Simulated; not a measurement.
# The substitutional impurity Mg_Al in AlN (P6_3mc) at charge 0

Aim: the structure, spin and electronic states of Mg_Al in AlN (P6_3mc) with charge 0. The model is a cell of 72 host atoms with 1 Al taken out and 1 Mg put in.

Program: an electronic-structure code. Level of theory: plane-wave PAW DFT, r2SCAN and HSE06; relaxation and single points of a defect supercell. Results are calculated unless marked as measured.

### Step 1. The starting structure

The cell holds 72 atoms: 35 Al, 36 N and 1 Mg. Its edges and angles: a = 9.320 Å, b = 9.320 Å, c = 9.956 Å, α = 90.0°, β = 90.0°, γ = 120.0°. It derives from AlN (space group P6_3mc). Nearest the centre at fractional (0.444, 0.556, 0.500): Mg34 at 0.00 Å, N11 at 1.89 Å, N43 at 1.89 Å, N35 at 1.89 Å, N40 at 1.90 Å, Al9 at 3.07 Å, Al13 at 3.07 Å, Al41 at 3.07 Å.

Structure file:

```xyz
72
Lattice="9.3196 0.0000 0.0000 -4.6598 8.0710 0.0000 0.0000 0.0000 9.9565" Properties=species:S:1:pos:R:3 pbc="T T T"
Al    1.5533    0.8968    2.4852
Al    0.0000    1.7936    4.9743
N     1.5533    0.8968    4.3848
N     0.0000    1.7936    1.8957
Al    1.5533    0.8968    7.4634
Al    0.0000    1.7936    9.9525
N     1.5533    0.8968    9.3631
N     0.0000    1.7936    6.8739
Al    0.0000    3.5871    2.4852
Al   -1.5533    4.4839    4.9743
N     0.0000    3.5871    4.3848
N    -1.5533    4.4839    1.8957
Al    0.0000    3.5871    7.4634
Al   -1.5533    4.4839    9.9525
N     0.0000    3.5871    9.3631
N    -1.5533    4.4839    6.8739
Al   -1.5533    6.2774    2.4852
Al   -3.1065    7.1742    4.9743
N    -1.5533    6.2774    4.3848
N    -3.1065    7.1742    1.8957
Al   -1.5533    6.2774    7.4634
Al   -3.1065    7.1742    9.9525
N    -1.5533    6.2774    9.3631
N    -3.1065    7.1742    6.8739
Al    4.6598    0.8968    2.4852
Al    3.1065    1.7936    4.9743
N     4.6598    0.8968    4.3848
N     3.1065    1.7936    1.8957
Al    4.6598    0.8968    7.4634
Al    3.1065    1.7936    9.9525
N     4.6598    0.8968    9.3631
N     3.1065    1.7936    6.8739
Al    3.1065    3.5871    2.4852
Mg    1.5533    4.4839    4.9743
N     3.1065    3.5871    4.3848
N     1.5533    4.4839    1.8957
Al    3.1065    3.5871    7.4634
Al    1.5533    4.4839    9.9525
N     3.1065    3.5871    9.3631
N     1.5533    4.4839    6.8739
Al    1.5533    6.2774    2.4852
Al    0.0000    7.1742    4.9743
N     1.5533    6.2774    4.3848
N     0.0000    7.1742    1.8957
Al    1.5533    6.2774    7.4634
Al    0.0000    7.1742    9.9525
N     1.5533    6.2774    9.3631
N     0.0000    7.1742    6.8739
Al    7.7663    0.8968    2.4852
Al    6.2130    1.7936    4.9743
N     7.7663    0.8968    4.3848
N     6.2130    1.7936    1.8957
Al    7.7663    0.8968    7.4634
Al    6.2130    1.7936    9.9525
N     7.7663    0.8968    9.3631
N     6.2130    1.7936    6.8739
Al    6.2130    3.5871    2.4852
Al    4.6598    4.4839    4.9743
N     6.2130    3.5871    4.3848
N     4.6598    4.4839    1.8957
Al    6.2130    3.5871    7.4634
Al    4.6598    4.4839    9.9525
N     6.2130    3.5871    9.3631
N     4.6598    4.4839    6.8739
Al    4.6598    6.2774    2.4852
Al    3.1065    7.1742    4.9743
N     4.6598    6.2774    4.3848
N     3.1065    7.1742    1.8957
Al    4.6598    6.2774    7.4634
Al    3.1065    7.1742    9.9525
N     4.6598    6.2774    9.3631
N     3.1065    7.1742    6.8739
```

Screening for the image-charge correction: ε∞ = (4.49, 4.49, 4.72), ε0 = (8.15, 8.15, 9.65), computed on the host (DFPT, PBEsol, on the r2SCAN cell), and a cell off the functional's own equilibrium shifts the ionic part.

The cell's shortest repeat is 9.3 Å.

Spin is on, and the cell's moment is fixed at 1 μB.

### Step 2. Relaxation, r2SCAN

Random displacements of about 0.05 Å break the site symmetry at the start, so that the relaxation can reach a distorted minimum if there is one. Forces are taken at one point at (¼, ¼, ¼). The electron count is odd, so at least one spin is unpaired; this run locks the moment at 1 μB.

q0_M1.relax/input.yaml

```yaml
crystal:
  lattice:
    - [3.10652185, 3.0e-08, 0.0]
    - [-1.55326095, 2.69032682, 0.0]
    - [0.0, 0.0, 4.97823886]
  atoms:
    - { symbol: Al, position: [0.666667, 0.333333, 0.499203] }
    - { symbol: Al, position: [0.333333, 0.666667, 0.999203] }
    - { symbol: "N", position: [0.666667, 0.333333, 0.880797] }
    - { symbol: "N", position: [0.333333, 0.666667, 0.380797] }
  supercell: [3, 3, 2]
  defects: [{ substitution: { at: 33, symbol: Mg } }]
basis:
  ecutwfc: 500
  xc_grid: 2
hamiltonian:
  xc: r2scan
  pseudopotentials: { kind: paw, paw: { folder: soft_1 } }
kpoints:
  mp_grid: { grid: [1, 1, 1], shift: [0.25, 0.25, 0.25] }
magnetization:
  spin_polarized: true
  initial_magnetization: 1
  spin_locking: { lock_magnetization: hard }
scf:
  occupations: { method: fixed }
  max_iter: 80
output:
  forces: true
  charged_corrections:
    epsilon: [4.49, 4.49, 4.72]
    static_epsilon: [8.15, 8.15, 9.65]
    defect_position: [0.444444, 0.555556, 0.499602]
relax:
  f_tol: 0.02
  max_steps: 60
  random_displacement: { amplitude: 0.05, seed: 2202 }
checkpoint:
  write: "../q0_M1.relax.run"
  compress: false
  write_wavefunctions: true
  write_every: 100000
```

The run is started by

```
> dft run input.yaml --threads 8 --pin off --max-ram 18841MiB --backend cpu --events-out ev --progress --plain --runs-dir out
```

Numbers of over 12 decimals in the logs are rounded to 6 here.

The log of the run:

```text
[... repeated set-up lines and file paths are left out, and long positions are rounded to six places ...]
Warning: This run holds its total moment fixed (magnetization.spin_locking.lock_magnetization: hard) and mixes its density by anderson or broyden (scf.mixing.algorithm, typed or taken by auto). [...]
Engine: dft, aarch64-unknown-linux-gnu
Pseudopotentials: kind: paw
Pseudopotential: Al, paw, valence charge 3, recommended cutoff 500 eV (meta_gga), soft_1/Al.paw
Pseudopotential: N, paw, valence charge 5, recommended cutoff 500 eV (meta_gga), soft_1/N.paw
Pseudopotential: Mg, paw, valence charge 10, recommended cutoff 500 eV (meta_gga), soft_1/Mg.paw
Functional definition: r2SCAN
  parameter k0 = 0.174
  parameter k1 = 0.065
  parameter a1 = 4.9479
  exchange = r2scan_x(k0 = k0, k1 = k1, a1 = a1)
  correlation = r2scan_c
Crystal: 72 atoms, lattice volume = 748.907 Å³
Basis set: ecut = 500 eV, 18913 PW (Γ), exchange–correlation on 144×144×150 points (8 copies of the dense FFT grid, shifted against one another)
Bands: 220, of which v1, the nominal top of the filled ones, is band 148 counted from 1 (147 counted from 0)
Symmetry: 1 space group operations
k-points: 1
Non-local potential: Al, projectors of the file, l = 0: 2, l = 1: 2, l = 2: 1
Non-local potential: N, projectors of the file, l = 0: 2, l = 1: 2, l = 2: 1
Non-local potential: Mg, projectors of the file, l = 0: 3, l = 1: 2, l = 2: 1
PAW form: soft (Blöchl's): semilocal exchange-correlation on the pseudo side does not see the compensation charge
PAW frozen core: Al, regenerated for the run's functional (the file was generated under x = pbe(κ = 0.804, μ = 0.219515), c = pbe(β = 0.066725))
PAW frozen core: N, regenerated for the run's functional (the file was generated under x = pbe(κ = 0.804, μ = 0.219515), c = pbe(β = 0.066725))
PAW frozen core: Mg, regenerated for the run's functional (the file was generated under x = pbe(κ = 0.804, μ = 0.219515), c = pbe(β = 0.066725))
PAW one-centre angular grid: Al, 302 points (default); XC on 160 Gauss nodes
PAW one-centre angular grid: N, 302 points (default); XC on 160 Gauss nodes
PAW one-centre angular grid: Mg, 302 points (default); XC on 224 Gauss nodes
Initial density: superposition of atomic densities (chi_scale 0.1, normalization cell, long waves kept (reshape's long-wave potential 0.25 eV rms))
Starting moments: Σ|m| = 1 μB on 72 of 72 sites
Initial wavefunctions: pseudopotential atomic-orbital guess
Functional: x = r2scan, c = r2scan; τ floored in thin density (d = 2e-4 eV/Å³)
SCF iter   1: F=—  HF=-34843.432156 eV  |F-HF|=—  |Δ(HF+E_count)|=         —  Δρ=6.74e-2 (↑6.74e-2 ↓6.62e-2)  dr2=1.69e2  dr2_τ=4.78e0  dr2_m=3.23e-2  M=1.000 μB ∫|m|=1.003 μB  β_m=1.20  ethr=3.10e-3  ⟨swp⟩=5.0  Hψ=1374  notcnv=0  defer=136
preconditioner: auto → Resta (q_TF=auto, 2.336 Å⁻¹)  ε∞=3.3  [insulator: Δε(μ)=0.057 eV  Ē_g=15.194 eV  n_scr=162 (ndim 8)  ℏωp=23.0 eV  f_vac=0.000  ε∞_Penn≈3.3]
spin=Collinear: Resta preconditioning applied to the charge; magnetization (m = ρ↑ − ρ↓) channel mixes plain (no charge-response kernel on spin).
SCF iter   2: F=—  HF=-34809.988898 eV  |F-HF|=—  |Δ(HF+E_count)|=    3.34e1  Δρ=3.49e-2 (↑3.49e-2 ↓3.47e-2)  dr2=4.66e1  dr2_τ=3.71e-1  dr2_m=7.89e-3  M=1.000 μB ∫|m|=1.148 μB  β_m=1.20  ethr=3.10e-3  ⟨swp⟩=3.0  Hψ=764  notcnv=0  defer=137  κ⁻¹=1.0e0(r=1)
SCF iter   3: F=—  HF=-34805.410896 eV  |F-HF|=—  |Δ(HF+E_count)|=    4.58e0  Δρ=1.96e-2 (↑1.76e-2 ↓1.96e-2)  dr2=6.59e0  dr2_τ=7.26e-2  dr2_m=1.27e-1  M=1.000 μB ∫|m|=1.297 μB  β_m=1.20  ethr=3.10e-3  ⟨swp⟩=3.0  Hψ=851  notcnv=0  defer=136  κ⁻¹=7.2e-2(r=2)
SCF iter   4: F=—  HF=-34805.939524 eV  |F-HF|=—  |Δ(HF+E_count)|=   5.29e-1  Δρ=1.29e-2 (↑1.29e-2 ↓1.28e-2)  dr2=2.81e0  dr2_τ=3.59e-2  dr2_m=2.97e-3  M=1.000 μB ∫|m|=1.208 μB  β_m=1.20  ethr=2.23e-3  ⟨swp⟩=2.5  Hψ=638  notcnv=0  defer=140  κ⁻¹=1.1e-2(r=3)
SCF iter   5: F=—  HF=-34806.163478 eV  |F-HF|=—  |Δ(HF+E_count)|=   2.24e-1  Δρ=7.20e-3 (↑4.28e-3 ↓7.20e-3)  dr2=7.09e-1  dr2_τ=1.56e-2  dr2_m=6.69e-2  M=1.000 μB ∫|m|=1.196 μB  β_m=1.20  ethr=9.52e-4  ⟨swp⟩=3.0  Hψ=503  notcnv=0  defer=140  κ⁻¹=2.7e-3(r=4)
SCF iter   6: F=—  HF=-34806.230527 eV  |F-HF|=—  |Δ(HF+E_count)|=   6.70e-2  Δρ=8.75e-3 (↑3.19e-3 ↓8.75e-3)  dr2=1.15e0  dr2_τ=1.26e-2  dr2_m=1.00e-1  M=1.000 μB ∫|m|=1.198 μB  β_m=1.20  ethr=2.40e-4  ⟨swp⟩=2.0  Hψ=650  notcnv=0  defer=140  κ⁻¹=1.1e-3(r=5)
SCF iter   7: F=—  HF=-34806.236278 eV  |F-HF|=—  |Δ(HF+E_count)|=   5.75e-3  Δρ=9.47e-3 (↑3.17e-3 ↓9.47e-3)  dr2=1.30e0  dr2_τ=1.53e-2  dr2_m=1.25e-1  M=1.000 μB ∫|m|=1.209 μB  β_m=1.20  ethr=2.40e-4  ⟨swp⟩=1.0  Hψ=306  notcnv=0  defer=134  κ⁻¹=3.4e-5(r=6)
SCF iter   8: F=—  HF=-34806.262180 eV  |F-HF|=—  |Δ(HF+E_count)|=   2.59e-2  Δρ=8.73e-3 (↑1.75e-3 ↓8.73e-3)  dr2=9.29e-1  dr2_τ=1.61e-2  dr2_m=1.32e-1  M=1.000 μB ∫|m|=1.196 μB  β_m=1.20  ethr=2.40e-4  ⟨swp⟩=4.0  Hψ=569  notcnv=0  defer=141  κ⁻¹=7.1e-6(r=7)
SCF iter   9: F=—  HF=-34806.218922 eV  |F-HF|=—  |Δ(HF+E_count)|=   4.33e-2  Δρ=3.26e-3 (↑7.60e-4 ↓3.26e-3)  dr2=1.32e-1  dr2_τ=2.03e-3  dr2_m=1.84e-2  M=1.000 μB ∫|m|=1.157 μB  β_m=1.20  ethr=2.40e-4  ⟨swp⟩=2.5  Hψ=627  notcnv=0  defer=140  κ⁻¹=5.9e-6(r=8)
SCF iter  10: F=—  HF=-34806.215971 eV  |F-HF|=—  |Δ(HF+E_count)|=   2.95e-3  Δρ=1.16e-3 (↑5.32e-4 ↓1.16e-3)  dr2=1.80e-2  dr2_τ=2.62e-4  dr2_m=1.74e-3  M=1.000 μB ∫|m|=1.155 μB  β_m=1.20  ethr=4.49e-5  ⟨swp⟩=2.5  Hψ=384  notcnv=0  defer=141  κ⁻¹=1.3e-5(r=8)
SCF iter  11: F=—  HF=-34806.216575 eV  |F-HF|=—  |Δ(HF+E_count)|=   6.04e-4  Δρ=8.62e-4 (↑4.22e-4 ↓8.62e-4)  dr2=9.82e-3  dr2_τ=1.57e-4  dr2_m=1.00e-3  M=1.000 μB ∫|m|=1.155 μB  β_m=1.20  ethr=6.09e-6  ⟨swp⟩=2.0  Hψ=526  notcnv=0  defer=141  κ⁻¹=6.3e-5(r=8)
SCF iter  12: F=—  HF=-34806.216545 eV  |F-HF|=—  |Δ(HF+E_count)|=   3.02e-5  Δρ=5.41e-4 (↑2.61e-4 ↓5.41e-4)  dr2=3.99e-3  dr2_τ=5.84e-5  dr2_m=4.22e-4  M=1.000 μB ∫|m|=1.155 μB  β_m=1.20  ethr=3.33e-6  ⟨swp⟩=2.0  Hψ=379  notcnv=0  defer=141  κ⁻¹=4.9e-5(r=8)
SCF iter  13: F=—  HF=-34806.216536 eV  |F-HF|=—  |Δ(HF+E_count)|=   9.53e-6  Δρ=3.51e-4 (↑2.15e-4 ↓3.51e-4)  dr2=1.73e-3  dr2_τ=2.59e-5  dr2_m=1.37e-4  M=1.000 μB ∫|m|=1.154 μB  β_m=1.20  ethr=1.35e-6  ⟨swp⟩=1.5  Hψ=416  notcnv=0  defer=141  κ⁻¹=2.9e-5(r=8)
SCF iter  14: F=—  HF=-34806.216663 eV  |F-HF|=—  |Δ(HF+E_count)|=   1.28e-4  Δρ=3.02e-4 (↑9.58e-5 ↓3.02e-4)  dr2=1.03e-3  dr2_τ=2.03e-5  dr2_m=1.65e-4  M=1.000 μB ∫|m|=1.155 μB  β_m=1.20  ethr=5.86e-7  ⟨swp⟩=2.0  Hψ=556  notcnv=0  defer=141  κ⁻¹=1.1e-5(r=8)
[...]
relax step   6: F+E_penalty+E_count = -34808.72349882 eV  Δ(F+E_penalty+E_count) = -3.148e-3 eV  max|allowed force component| = 6.017e-2 eV/Å  Δτ_max = 0.0077 Å  (14 SCF iters, accepted)
relax step   7: F+E_penalty+E_count = -34808.72922290 eV  Δ(F+E_penalty+E_count) = -5.724e-3 eV  max|allowed force component| = 1.288e-1 eV/Å  Δτ_max = 0.0195 Å  (14 SCF iters, accepted)
relax step   8: F+E_penalty+E_count = -34808.73164313 eV  Δ(F+E_penalty+E_count) = -2.420e-3 eV  max|allowed force component| = 1.395e-1 eV/Å  Δτ_max = 0.0218 Å  (10 SCF iters, dr2 threshold 1.08e-5 eV, accepted)
relax step   9: F+E_penalty+E_count = -34808.73163510 eV  Δ(F+E_penalty+E_count) = +8.037e-6 eV  max|allowed force component| = 1.402e-1 eV/Å  Δτ_max = 0.0267 Å  (10 SCF iters, dr2 threshold 1.95e-5 eV, rejected (line search))
relax step  10: F+E_penalty+E_count = -34808.73164317 eV  Δ(F+E_penalty+E_count) = -3.223e-8 eV  max|allowed force component| = 1.395e-1 eV/Å  Δτ_max = 0.0000 Å  (12 SCF iters, accepted)
relax step  11: F+E_penalty+E_count = -34808.73163345 eV  Δ(F+E_penalty+E_count) = +9.713e-6 eV  max|allowed force component| = 1.401e-1 eV/Å  Δτ_max = 0.0267 Å  (10 SCF iters, dr2 threshold 1.95e-5 eV, rejected (line search))
relax step  12: F+E_penalty+E_count = -34808.73648661 eV  Δ(F+E_penalty+E_count) = -4.843e-3 eV  max|allowed force component| = 1.183e-1 eV/Å  Δτ_max = 0.0134 Å  (12 SCF iters, accepted)
relax step  13: F+E_penalty+E_count = -34808.73855411 eV  Δ(F+E_penalty+E_count) = -2.068e-3 eV  max|allowed force component| = 5.747e-2 eV/Å  Δτ_max = 0.0118 Å  (7 SCF iters, dr2 threshold 1.01e-5 eV, accepted)
relax step  14: F+E_penalty+E_count = -34808.73911580 eV  Δ(F+E_penalty+E_count) = -5.617e-4 eV  max|allowed force component| = 8.238e-3 eV/Å  Δτ_max = 0.0032 Å  (8 SCF iters, dr2 threshold 7.79e-7 eV, accepted)
iter 1 solved again at ethr=1.56e-11 eV; its pass at ethr=3.10e-3 eV (dr2=4.60e-8 eV) is discarded
SCF iter   1: F=—  HF=-34808.739116 eV  |F-HF|=—  |Δ(HF+E_count)|=         —  Δρ=1.62e-6 (↑1.42e-6 ↓1.62e-6)  dr2=4.60e-8  dr2_τ=4.99e-10  dr2_m=8.07e-10  M=1.000 μB ∫|m|=1.174 μB  β_m=1.20  ethr=1.56e-11  ⟨swp⟩=1.0  Hψ=1014  notcnv=0  defer=128
SCF iter   2: F=-34808.739116 eV  HF=-34808.739116 eV  |F-HF|=4.68e-9  |Δ(HF+E_count)|=   4.47e-9  Δρ=1.11e-6 (↑1.06e-6 ↓1.11e-6)  dr2=2.38e-8  dr2_τ=1.94e-10  dr2_m=9.90e-11  M=1.000 μB ∫|m|=1.174 μB  ethr=1.56e-11  ⟨swp⟩=1.0  Hψ=870  notcnv=0
SCF 15 converged in 2 iterations: F = -34808.739116 eV  dr2 = 2.38e-8
relax step  15: F+E_penalty+E_count = -34808.73911581 eV  Δ(F+E_penalty+E_count) = -5.879e-9 eV  max|allowed force component| = 8.241e-3 eV/Å  Δτ_max = 0.0000 Å  (2 SCF iters, accepted)
NSCF: frozen V_eff on 1 k-points
the band table was solved once a step of the walk had ended and its energy, with any forces and stress, was formed, with the checks that follow a solve (2376 applications of the Hamiltonian). They found nothing against the state; [...]
iter 1 solved again at ethr=8.07e-12 eV; its pass at ethr=3.10e-3 eV (dr2=2.38e-8 eV) is discarded
SCF iter   1: F=—  HF=-34808.739116 eV  |F-HF|=—  |Δ(HF+E_count)|=         —  Δρ=1.11e-6 (↑1.06e-6 ↓1.11e-6)  dr2=2.38e-8  dr2_τ=1.94e-10  dr2_m=9.83e-11  M=1.000 μB ∫|m|=1.174 μB  β_m=1.20  ethr=8.07e-12  ⟨swp⟩=1.0  Hψ=1220  notcnv=0
SCF iter   2: F=-34808.739116 eV  HF=-34808.739116 eV  |F-HF|=3.75e-9  |Δ(HF+E_count)|=   3.06e-9  Δρ=8.05e-7 (↑7.96e-7 ↓8.05e-7)  dr2=1.31e-8  dr2_τ=1.02e-10  dr2_m=1.15e-11  M=1.000 μB ∫|m|=1.174 μB  ethr=8.06e-12  ⟨swp⟩=2.0  Hψ=743  notcnv=0
SCF 16 converged in 2 iterations: F = -34808.739116 eV  dr2 = 1.31e-8
NSCF: frozen V_eff on 1 k-points
the band table was solved once a step of the walk had ended and its energy, with any forces and stress, was formed, with the checks that follow a solve (1596 applications of the Hamiltonian). They found nothing against the state; [...]
SCF converged after 2 iterations
Stability not checked: this state was not tested for a lower state beside it, because the mixer in use, unlike msr1, does not test its closes by its own steps (another_mixer; see scf.mixing.algorithm and scf.lower_state_search)
Magnetization: 1.0000 μB (148.0000 up, 147.0000 down)
Absolute magnetization: 1.1751 μB (∫|ρ↑−ρ↓|, with the PAW one-centre terms)
Spin contamination: 0.0046 ħ² per cell (⟨S²⟩ above its minimum at these occupations)
Per-site moments (μB) at R_I (Å): [(8.156029948448479e-5, 0.777955), (-0.000159591, 0.760078), (0.00353567, 0.778363), [... 69 left out ...]
Free energy (F): -34808.739116 eV
Harris-Foulkes:  -34808.739116 eV  (|F-HF|=3.75e-9)
Internal energy: -34808.739116 eV  (E = F + TS)
E sigma→0 (E₀):  -34808.739116 eV
Fermi energy:    6.885518 (↑ 6.773430, ↓ 6.885518) eV
--- Per-component energies (eV) ---
  E_band       = 74.211578
  E_kinetic    = 5727.351439
  E_local      = -9495.116228  (includes V_loc(G=0)·N_el)
  E_nonlocal   = 1758.662673
  E_hartree    = 3522.271499
  E_xc         = -3457.502675
  E_vxc        = -4249.970058  (∫ρ·V_xc dr)
  E_paw        = -21608.097286  (= ΣΔE_a)
  E_vpaw       = -938.825914  (= ΣTr[D̂ρ^β])
  E_aug_tail   = 0.000381  (compensation charges beyond the density's cutoff)
  E_vtau       = 227.565522  (kinetic-family band-sum trace: ∫τ·v_τ [+ j·A + Jᵃ·Aᵃ] dr)
  E_ewald      = -11253.114595
  E_core_change = -3.194324  (= ΣΔE_core)
  E_smearing   = -0.000000  (= −TS)
  E_closure    = -0.000000  (closes the sum)
  Σ components = -34808.739116   (vs F -34808.739116, Δ=0.00e0)
--- Forces (eV/Å), atoms counted from 1 ---
  atom   1  Al     0.00005518    -0.00100949     0.00039654
  atom   2  Al     0.00216266    -0.00091712    -0.00045780
  [... 6 atoms left out ...]
  atom   9  Al     0.00136593    -0.00086835     0.00283771
  [... 1 atom left out ...]
  atom  11  N      0.00499036    -0.00222980    -0.00543253
  [... 1 atom left out ...]
  atom  13  Al    -0.00167140    -0.00198701    -0.00418597
  [... 20 atoms left out ...]
  atom  34  Mg     0.00506292    -0.00223933     0.00205623
  atom  35  N     -0.00824953     0.00290936    -0.00065244
  [... 1 atom left out ...]
  atom  37  Al    -0.00056594    -0.00121942    -0.00447993
  [... 2 atoms left out ...]
  atom  40  N      0.00283006    -0.00193052     0.00319237
  atom  41  Al    -0.00022579     0.00004399     0.00369619
  [... 1 atom left out ...]
  atom  43  N      0.00390897    -0.00025722    -0.00594132
  [... 1 atom left out ...]
  atom  45  Al     0.00061463     0.00335076    -0.00333197
  [... 27 atoms left out ...]
  max |Σ_I F_I| component: 1.87e-2 eV/Å
--- Band table (eV) ---
  k-point 0 ↑: bands = ["-68.1928", "-33.3725", "-33.2865", "-33.2818", [... 212 left out ...] "17.8406", "17.8691", "17.9074", "18.0280"]
  k-point 0 ↓: bands = ["-68.1890", "-33.3573", "-33.2838", "-33.2794", [... 212 left out ...] "17.8609", "17.8938", "17.9408", "18.0434"]
--- Relaxed structure (15 steps of the walk, 13 accepted, 0 SCFs on fresh bases) ---
  F+E_penalty+E_count = -34808.73911581 eV   max|allowed force component| = 8.241e-3 eV/Å
  atoms:
    - { symbol: Al, position: [0.222175, 0.111025, 0.250231] }
    - { symbol: Al, position: [0.109647, 0.221536, 0.499387] }
    [... 6 atoms left out ...]
    - { symbol: Al, position: [0.219901, 0.443174, 0.250856] }
    [... 1 atom left out ...]
    - { symbol: N, position: [0.206575, 0.436663, 0.438235] }
    [... 1 atom left out ...]
    - { symbol: Al, position: [0.216853, 0.441741, 0.750552] }
    [... 20 atoms left out ...]
    - { symbol: Mg, position: [0.443965, 0.555261, 0.493050] }
    - { symbol: N, position: [0.562896, 0.437024, 0.438355] }
    [... 1 atom left out ...]
    - { symbol: Al, position: [0.558114, 0.441754, 0.750834] }
    [... 2 atoms left out ...]
    - { symbol: N, position: [0.444715, 0.555593, 0.708266] }
    - { symbol: Al, position: [0.556390, 0.779394, 0.250660] }
    [... 1 atom left out ...]
    - { symbol: N, position: [0.563272, 0.793415, 0.438479] }
    [... 1 atom left out ...]
    - { symbol: Al, position: [0.558207, 0.782989, 0.750986] }
    [... 27 atoms left out ...]
```

The job ended after 5.2 min (8 threads of Arm Neoverse V1, shared host; peak memory 2.8 GiB; 40 min of CPU time).

Step by step:

| step | energy less that of the first step (eV) | largest force component (eV/Å) |
| --- | --- | --- |
| 1 | 0.0000 | 2.8266 |
| 2 | -1.7255 | 1.5809 |
| 3 | -2.3445 | 1.1050 |
| 4 | -2.4762 | 0.4885 |
| 5 | -2.5037 | 0.0747 |
| 6 | -2.5068 | 0.0602 |
| 7 | -2.5125 | 0.1288 |
| 8 | -2.5150 | 0.1395 |
| 9 | -2.5149 | 0.1402 |
| 10 | -2.5150 | 0.1395 |
| 11 | -2.5149 | 0.1401 |
| 12 | -2.5198 | 0.1183 |
| 13 | -2.5219 | 0.0575 |
| 14 | -2.5224 | 0.0082 |
| 15 | -2.5224 | 0.0082 |

Relaxation steps 9, 11 were tried and not accepted.

The atoms that moved most (Å, from the sites as typed, ahead of the random displacement, the mean shift of all atoms taken out):

| atom | dx | dy | dz | length |
| --- | --- | --- | --- | --- |
| N40 | 0.003 | 0.001 | 0.174 | 0.174 |
| N43 | -0.001 | 0.127 | -0.023 | 0.129 |
| N11 | -0.109 | -0.062 | -0.026 | 0.128 |
| N35 | 0.103 | -0.059 | -0.024 | 0.121 |
| Mg34 | -0.003 | -0.002 | -0.069 | 0.069 |
| Al45 | 0.001 | 0.043 | 0.010 | 0.044 |
| Al13 | -0.037 | -0.021 | 0.005 | 0.043 |
| Al37 | 0.037 | -0.021 | 0.008 | 0.043 |

The largest force component ends at 0.0082 eV/Å, within the tolerance of 0.02 eV/Å. The energy fell by 2.52 eV, counted from the randomly displaced start.

Neighbours of Mg34 at the end:

| atom | distance (Å) |
| --- | --- |
| N35 | 1.990 |
| N11 | 1.992 |
| N43 | 1.997 |
| N40 | 2.143 |
| N36 | 2.991 |
| Al9 | 3.014 |
| Al41 | 3.016 |
| Al33 | 3.016 |

(Continued in part 2 of 3.)

[Logs are printed without paths, hosts, clocks, repeated set-up lines and the standing remarks that a program may print on its own settings, such as how far it seeks lower states.]

[Hosts, paths, dates, database ids (printed as entryN), source tags and the programs' standing remarks are cut or masked in the printed files.]

[A defect's name tells the site on which it was built; relaxed atoms can leave that site.]

[For some hosts the program warned that the k-mesh of the response run may be too coarse for force constants and the static dielectric constant; such warnings are not shown here.]
